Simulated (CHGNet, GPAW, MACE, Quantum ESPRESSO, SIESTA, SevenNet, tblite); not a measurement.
# Quantum ESPRESSO on Pmmn (COD entry) TiNCl, displaced supercell (72 atoms): settings compared

How far do other settings of Quantum ESPRESSO move the forces in Pmmn (COD entry) TiNCl, displaced supercell (72 atoms)? One run of the same program serves as the yardstick.

Program: Quantum ESPRESSO 7.5. Level of theory: the method is named at each step. Results are calculated unless marked as measured.

## (1) Starting point

The cell holds 72 atoms: 24 Ti, 24 N and 24 Cl. Its edges and angles: a = 13.553 Å, b = 12.283 Å, c = 7.803 Å, α = 90.0°, β = 90.0°, γ = 90.0°. It derives from TiNCl (Pmmn (measured, COD)), repeated 4×3×1. Pmmn (COD entry) TiNCl (cell 3.258, 3.937, 7.803, 90, 90, 90), 4 x 3 x 1 conventional cells, biaxial (x, y) strain +4 %; every coordinate displaced by a Gaussian of 0.03 Å. Then every atom was moved at random, 0.05 Å r.m.s. a Cartesian component.

The yardstick, on the same geometry:

```
method                                           : Kohn-Sham DFT, PBE, SSSP efficiency 1.3.0 pseudopotentials, plane waves (Quantum ESPRESSO 7.5); sssp-pbe-1.3.0-efficiency, cutoffs 60/480 Ry, Γ point
r.m.s. force component                           : 0.8322 eV/Å
longest force                                    : 3.915 eV/Å
pressure                                         : -5.806 GPa
gap (highest filled to lowest empty level) : 0.6394 eV
time                                             : 19 min on 1 thread of Arm Neoverse V2, shared host
CPU time                                         : 19 min
```

## (2) PBE, sssp-1.3.0-efficiency, 35/280 Ry

Method: Kohn-Sham DFT, PBE, SSSP efficiency 1.3.0 pseudopotentials, plane waves.

pw.in

```
&control
  calculation = 'scf'
  pseudo_dir = './pseudo'
  outdir = './tmp'
  disk_io = 'none'
  tprnfor = .true.
  tstress = .true.
/
&system
  ibrav = 0
  nat = 72
  ntyp = 3
  ecutwfc = 35
  ecutrho = 280
  nosym = .true.
  occupations = 'smearing'
  smearing = 'fd'
  degauss = 0.003675
/
&electrons
  conv_thr = 3.6e-07
  electron_maxstep = 100
  mixing_beta = 0.4
  mixing_mode = 'plain'
  diagonalization = 'david'
/
ATOMIC_SPECIES
Ti 47.867 Ti.upf
N 14.007 N.upf
Cl 35.450 Cl.upf
CELL_PARAMETERS angstrom
13.55328 0.00000 0.00000
0.00000 12.28344 0.00000
0.00000 0.00000 7.80300
ATOMIC_POSITIONS crystal
Ti 0.99500 0.16853 0.09541
Ti 0.12866 0.99889 0.89691
N 0.12544 0.15955 0.93986
N 0.00352 0.99799 0.04113
Cl 0.12576 0.17434 0.32227
Cl 0.99523 0.00092 0.66570
Ti 0.00190 0.49988 0.10367
Ti 0.12331 0.33132 0.90051
N 0.12621 0.49866 0.95385
N 0.00193 0.32990 0.03831
Cl 0.12595 0.50224 0.32496
Cl 0.00680 0.33539 0.66552
Ti 0.00406 0.83297 0.09508
Ti 0.12355 0.66710 0.89720
N 0.12947 0.82906 0.94428
N 0.99992 0.66794 0.06282
Cl 0.12578 0.84339 0.33586
Cl 0.00219 0.67164 0.67356
Ti 0.26062 0.17310 0.10547
Ti 0.36662 0.99453 0.89016
N 0.37334 0.16382 0.96152
N 0.24296 0.99819 0.06459
Cl 0.38364 0.16772 0.32107
Cl 0.24886 0.99128 0.67638
Ti 0.24698 0.50762 0.10691
Ti 0.37454 0.32820 0.89605
N 0.37392 0.49700 0.94669
N 0.24338 0.33515 0.05011
Cl 0.37000 0.50455 0.32386
Cl 0.25244 0.33592 0.66256
Ti 0.24776 0.84113 0.11041
Ti 0.37992 0.67385 0.90709
N 0.37212 0.83801 0.95286
N 0.24758 0.66658 0.05439
Cl 0.37176 0.82734 0.33785
Cl 0.25119 0.66660 0.67307
Ti 0.48815 0.17051 0.10142
Ti 0.62529 0.99606 0.90788
N 0.62445 0.16422 0.95474
N 0.49465 0.99460 0.05595
Cl 0.63416 0.17754 0.32325
Cl 0.50109 0.99979 0.67738
Ti 0.50175 0.50287 0.08923
Ti 0.62691 0.32819 0.90544
N 0.62619 0.50174 0.93911
N 0.50437 0.33888 0.04352
Cl 0.63259 0.49429 0.33136
Cl 0.49664 0.33284 0.65510
Ti 0.49994 0.83377 0.11106
Ti 0.62199 0.66894 0.89180
N 0.62220 0.83352 0.95980
N 0.50571 0.65973 0.05669
Cl 0.63069 0.84119 0.32772
Cl 0.50352 0.66260 0.67580
Ti 0.74975 0.16501 0.09750
Ti 0.87633 0.00074 0.89857
[... 12 atom lines left out ...]
N 0.87164 0.83332 0.95557
N 0.75386 0.66355 0.04223
Cl 0.86972 0.82187 0.33624
Cl 0.75192 0.65939 0.66660
K_POINTS gamma
```

Started as:

```bash
> OMP_NUM_THREADS=1 mpirun -np 2 pw.x -in pw.in > output.txt
```

Output:

```text
Program PWSCF
     gamma-point specific algorithms are used
     Parallelization info
     sticks:   dense  smooth     PW     G-vecs:    dense   smooth      PW
     Min        6623    3311    825               346733   122661   15327
     Max        6624    3312    826               346736   122664   15330
     Sum       13247    6623   1651               693469   245325   30657
     bravais-lattice index     =            0
     lattice parameter (alat)  =      25.6120  a.u.
     unit-cell volume          =    8766.4271 (a.u.)^3
     number of atoms/cell      =           72
     number of atomic types    =            3
     number of electrons       =       576.00
     number of Kohn-Sham states=          346
     kinetic-energy cutoff     =      35.0000  Ry
     charge density cutoff     =     280.0000  Ry
     scf convergence threshold =      3.6E-07
     mixing beta               =       0.4000
     number of iterations used =            8  plain     mixing
     Exchange-correlation=  SLA  PW   PBX  PBC
                           (   1   4   3   4   0   0   0)
     crystal axes: (cart. coord. in units of alat)
               a(1) = (   1.000000   0.000000   0.000000 )
               a(2) = (   0.000000   0.906308   0.000000 )
               a(3) = (   0.000000   0.000000   0.575728 )
     reciprocal axes: (cart. coord. in units 2 pi/alat)
               b(1) = (  1.000000  0.000000  0.000000 )
               b(2) = (  0.000000  1.103378  0.000000 )
               b(3) = (  0.000000  0.000000  1.736932 )
     PseudoPot. # 1 for Ti:
     Pseudo is Ultrasoft + core correction, Zval = 12.0
     PseudoPot. # 2 for N :
     Pseudo is Ultrasoft + core correction, Zval =  5.0
     PseudoPot. # 3 for Cl:
     Pseudo is Ultrasoft + core correction, Zval =  7.0
     atomic species   valence    mass     pseudopotential
     Ti               12.00    47.86700     Ti( 1.00)
     N                 5.00    14.00700     N ( 1.00)
     Cl                7.00    35.45000     Cl( 1.00)
     No symmetry found
   Cartesian axes
     number of k points=     1  Fermi-Dirac smearing, width (Ry)=  0.0037
                       cart. coord. in units 2pi/alat
        k(    1) = (   0.0000000   0.0000000   0.0000000), wk =   2.0000000
     Dense  grid:   346735 G-vectors     FFT dimensions: ( 144, 125,  80)
     Smooth grid:   122663 G-vectors     FFT dimensions: ( 100,  90,  60)
     Check: negative core charge=   -0.000004
     Initial potential from superposition of free atoms
     starting charge     551.9986, renormalised to     576.0000
     negative rho (up, down):  4.081E-01 0.000E+00
     Starting wfcs are  432 randomized atomic wfcs
     Self-consistent Calculation
     iteration #  1     ecut=    35.00 Ry     beta= 0.40
     negative rho (up, down):  3.926E-01 0.000E+00
     total energy              =   -4140.20727988 Ry
     estimated scf accuracy    <      33.78343205 Ry
     iteration #  2     ecut=    35.00 Ry     beta= 0.40
     negative rho (up, down):  3.871E-01 0.000E+00
     total energy              =   -4148.25412575 Ry
     estimated scf accuracy    <      32.70515976 Ry
     iteration #  3     ecut=    35.00 Ry     beta= 0.40
     negative rho (up, down):  3.880E-01 0.000E+00
     total energy              =   -4152.95124515 Ry
     estimated scf accuracy    <       3.10461824 Ry
     iteration #  4     ecut=    35.00 Ry     beta= 0.40
     negative rho (up, down):  3.877E-01 0.000E+00
     total energy              =   -4153.34977706 Ry
     estimated scf accuracy    <       1.37266214 Ry
     iteration #  5     ecut=    35.00 Ry     beta= 0.40
     negative rho (up, down):  3.829E-01 0.000E+00
     total energy              =   -4153.03173025 Ry
     estimated scf accuracy    <       0.78179924 Ry
     iteration #  6     ecut=    35.00 Ry     beta= 0.40
[...]
total energy              =   -4153.46876793 Ry
     estimated scf accuracy    <       2.50862553 Ry
[...]
total energy              =   -4153.31736903 Ry
[...]
iteration # 20     ecut=    35.00 Ry     beta= 0.40
[...]
total energy              =   -4153.31736908 Ry
     estimated scf accuracy    <       0.00000167 Ry
     iteration # 21     ecut=    35.00 Ry     beta= 0.40
[...]
total energy              =   -4153.31736910 Ry
     estimated scf accuracy    <       0.00000045 Ry
     iteration # 22     ecut=    35.00 Ry     beta= 0.40
     negative rho (up, down):  3.758E-01 0.000E+00
     End of self-consistent calculation
          k = 0.0000 0.0000 0.0000 ( 15329 PWs)   bands (ev):
   -52.0792 -52.0070 -51.9441 -51.9193 -51.8782 -51.8729 -51.8575 -51.8518
   -51.8218 -51.8178 -51.8110 -51.7987 -51.6990 -51.6896 -51.6449 -51.6178
   -51.5952 -51.5782 -51.5761 -51.5639 -51.5610 -51.5467 -51.5206 -51.4330
   -28.3773 -28.3462 -28.3060 -28.3019 -28.2777 -28.2508 -28.2450 -28.2115
   -28.2103 -28.1974 -28.1902 -28.1804 -28.1774 -28.1724 -28.1540 -28.1495
   -28.1312 -28.1221 -28.1163 -28.1125 -28.1046 -28.0958 -28.0863 -28.0814
[...]
7.5723   7.5832   7.5939   7.6329   7.6641   7.6878   7.7145   7.7477
     7.7518   7.7924   7.7976   7.8120   7.8436   7.8604   7.9025   7.9176
     7.9447   7.9669   8.0046   8.0208   8.0514   8.0871   8.0971   8.1411
     8.1725   8.1958
     the Fermi energy is     5.9641 ev
!    total energy              =   -4153.31736912 Ry
     estimated scf accuracy    <       0.00000019 Ry
     smearing contrib. (-TS)   =      -0.00018459 Ry
     internal energy E=F+TS    =   -4153.31718453 Ry
     The total energy is F=E-TS. E is the sum of the following terms:
     one-electron contribution =   -3263.06572294 Ry
     hartree contribution      =    1799.76442635 Ry
     xc contribution           =    -787.10372069 Ry
     ewald contribution        =   -1902.91216724 Ry
     convergence has been achieved in  22 iterations
     negative rho (up, down):  3.758E-01 0.000E+00
     Forces acting on atoms (cartesian axes, Ry/au):
     atom    1 type  1   force =     0.04460359   -0.02684089   -0.04428409
     atom    2 type  1   force =    -0.04060935    0.04104381    0.06979038
     atom    3 type  2   force =     0.00122301    0.03281717    0.01791844
     atom    4 type  2   force =    -0.02918387   -0.00835532   -0.00015823
     atom    5 type  3   force =     0.00400522   -0.00332038    0.01346678
     atom    6 type  3   force =     0.00475624   -0.00313158   -0.00195843
[...]
atom   70 type  2   force =    -0.02149072    0.02179024    0.00189042
     atom   71 type  3   force =     0.01327291    0.01051625   -0.01943892
     atom   72 type  3   force =     0.00176370    0.00792839    0.00208093
     Total force =     0.474987     Total SCF correction =     0.000806
     Computing stress (Cartesian axis) and pressure
     negative rho (up, down):  3.758E-01 0.000E+00
          total   stress  (Ry/bohr**3)                   (kbar)     P=      -65.77
  -0.00057224  -0.00000348  -0.00000687          -84.18       -0.51       -1.01
  -0.00000348  -0.00074155  -0.00001494           -0.51     -109.09       -2.20
  -0.00000687  -0.00001494  -0.00002745           -1.01       -2.20       -4.04
     Message from routine punch:
     Nothing written, as per user request (disk_io='none')
```

The job ended after 5.1 min (2 MPI ranks of Arm Neoverse V2, shared host; peak memory 1.9 GiB).

Banners, paths, timers and routine set-up lines are dropped from the logs unmarked, and long logs keep their key lines alone; longer cuts are marked.

Compared with the plane-wave run:

| Property | Result |
| --- | --- |
| r.m.s. force component | 0.8309 eV/Å |
| r.m.s. difference of force components | 4.912 meV/Å |
| longest difference of force vectors | 15.14 meV/Å |
| force difference over r.m.s. force | 0.5903 % |
| slope of forces against the reference's | 0.9985 |
| correlation of force components | 1 |
| gap (highest filled to lowest empty level) | 0.6374 eV |
| gap difference | -0.002 eV |
| pressure | -6.577 GPa |
| pressure difference | -0.771 GPa |
| energy less the same-level run's | 15.25 meV/atom |
| r.m.s. force difference from the same-level run | 4.912 meV/Å |

This is a coarse setting, run to see what it loses.

Length of the force difference by element (eV/Å):

| element | atoms | mean | most |
| --- | --- | --- | --- |
| Cl | 24 | 0.0014 | 0.0027 |
| N | 24 | 0.0088 | 0.015 |
| Ti | 24 | 0.011 | 0.013 |

Levels nearest the highest filled one (eV from it): -1.26, -1.22, -1.19, -1.15, -1.12, -1.07, -1.04, -0.96, -0.92, -0.85, -0.78, 0.00, 0.64, 1.21, 1.27, 1.31, 1.36, 1.36, 1.41, 1.42, 1.47, 1.49, 1.52, 1.53.

The surroundings of Ti37, which bears the longest force, nearest first, numbered as they follow in the input and with coordinates relative to it.

| atom | x | y | z | distance (Å) | bonds | Fx | Fy | Fz (eV/Å) |
| --- | --- | --- | --- | --- | --- | --- | --- | --- |
| Ti37 | 0.00 | 0.00 | 0.00 | 0.00 | 6 | 3.36 | -0.60 | -1.91 |
| N21 | -1.56 | -0.08 | -1.09 | 1.90 | 4 | -0.07 | 0.47 | -1.10 |
| N46 | 0.22 | 2.07 | -0.45 | 2.13 | 4 | -1.27 | -1.75 | -0.16 |
| N39 | 1.85 | -0.08 | -1.14 | 2.17 | 4 | -0.35 | 0.22 | 0.07 |
| N40 | 0.09 | -2.16 | -0.35 | 2.19 | 4 | -0.08 | 0.40 | -0.32 |
| Cl23 | -1.42 | -0.03 | 1.71 | 2.22 | 2 | -0.69 | 0.04 | 2.16 |
| Cl41 | 1.98 | 0.09 | 1.73 | 2.63 | 2 | -0.55 | -0.21 | 0.58 |
| Ti26 | -1.54 | 1.94 | -1.60 | 2.95 | 6 | 0.09 | 2.40 | 0.56 |
| Ti19 | -3.08 | 0.03 | 0.03 | 3.08 | 6 | -3.02 | 0.09 | -1.27 |
| Ti44 | 1.88 | 1.94 | -1.53 | 3.10 | 6 | 0.11 | 0.27 | 0.23 |
| Ti20 | -1.65 | -2.16 | -1.65 | 3.18 | 6 | 1.59 | -0.72 | 2.90 |
| Ti38 | 1.86 | -2.14 | -1.51 | 3.21 | 6 | -0.77 | 0.43 | 0.74 |

Forces lie 0.59 % from the reference's, at 0.54 times its CPU time (on 2 against 1 cores).

Within one program, basis, potentials and functional, energies share a zero. Each run against its twin at the usual cutoff or grid and solver:

| run | twin | Δ energy (meV/atom) | Δ force, r.m.s. (meV/Å) | CPU time over the twin's |
| --- | --- | --- | --- | --- |
| QE PBE, sssp-1.3.0-efficiency, 35/280 Ry | sssp-1.3.0-efficiency, 60/480 Ry | 15.2 | 4.91 | 0.54 (this twin ran on 1 cores) |

## (3) Summary of results

```json
{
 "force difference from the reference": "QE PBE, sssp-1.3.0-efficiency, 35/280 Ry (coarse), 0.59 %",
 "its CPU time": "10 min"
}
```

**Reading.** Runs with settings chosen to be coarse differ by 0.59 % (QE PBE, sssp-1.3.0-efficiency, 35/280 Ry). PBE gaps agree with the reference's 0.639 eV within 0.003 eV. These are spacings on the run's k-points, which needn't hold the band edges. The reference's pressure holds the uncorrected Pulay stress of its 60 Ry basis, so small pressure differences, and their order, may be the reference's own error. The reference's stress is far from hydrostatic: its diagonal is -7.7, -10.2, 0.4 GPa, compression counted positive. The reference's pressure of -5.8 GPa belongs to a cell and atoms that aren't relaxed at this level. The runs have no spin polarisation, so any moments at edges, vacancies or dangling bonds can't form. The electronic-structure runs sample only Γ, in a cell whose shortest periodic width is 8 Å.

[Also dropped from logs without a mark: logging warnings of Python, and SIESTA's first energy breakdown and zero terms.]

[Logs are printed without paths, hosts, clocks, repeated set-up lines and the standing remarks that a program may print on its own settings, such as how far it seeks lower states.]

[Hosts, paths, dates, database ids (printed as entryN), source tags and the programs' standing remarks are cut or masked in the printed files.]
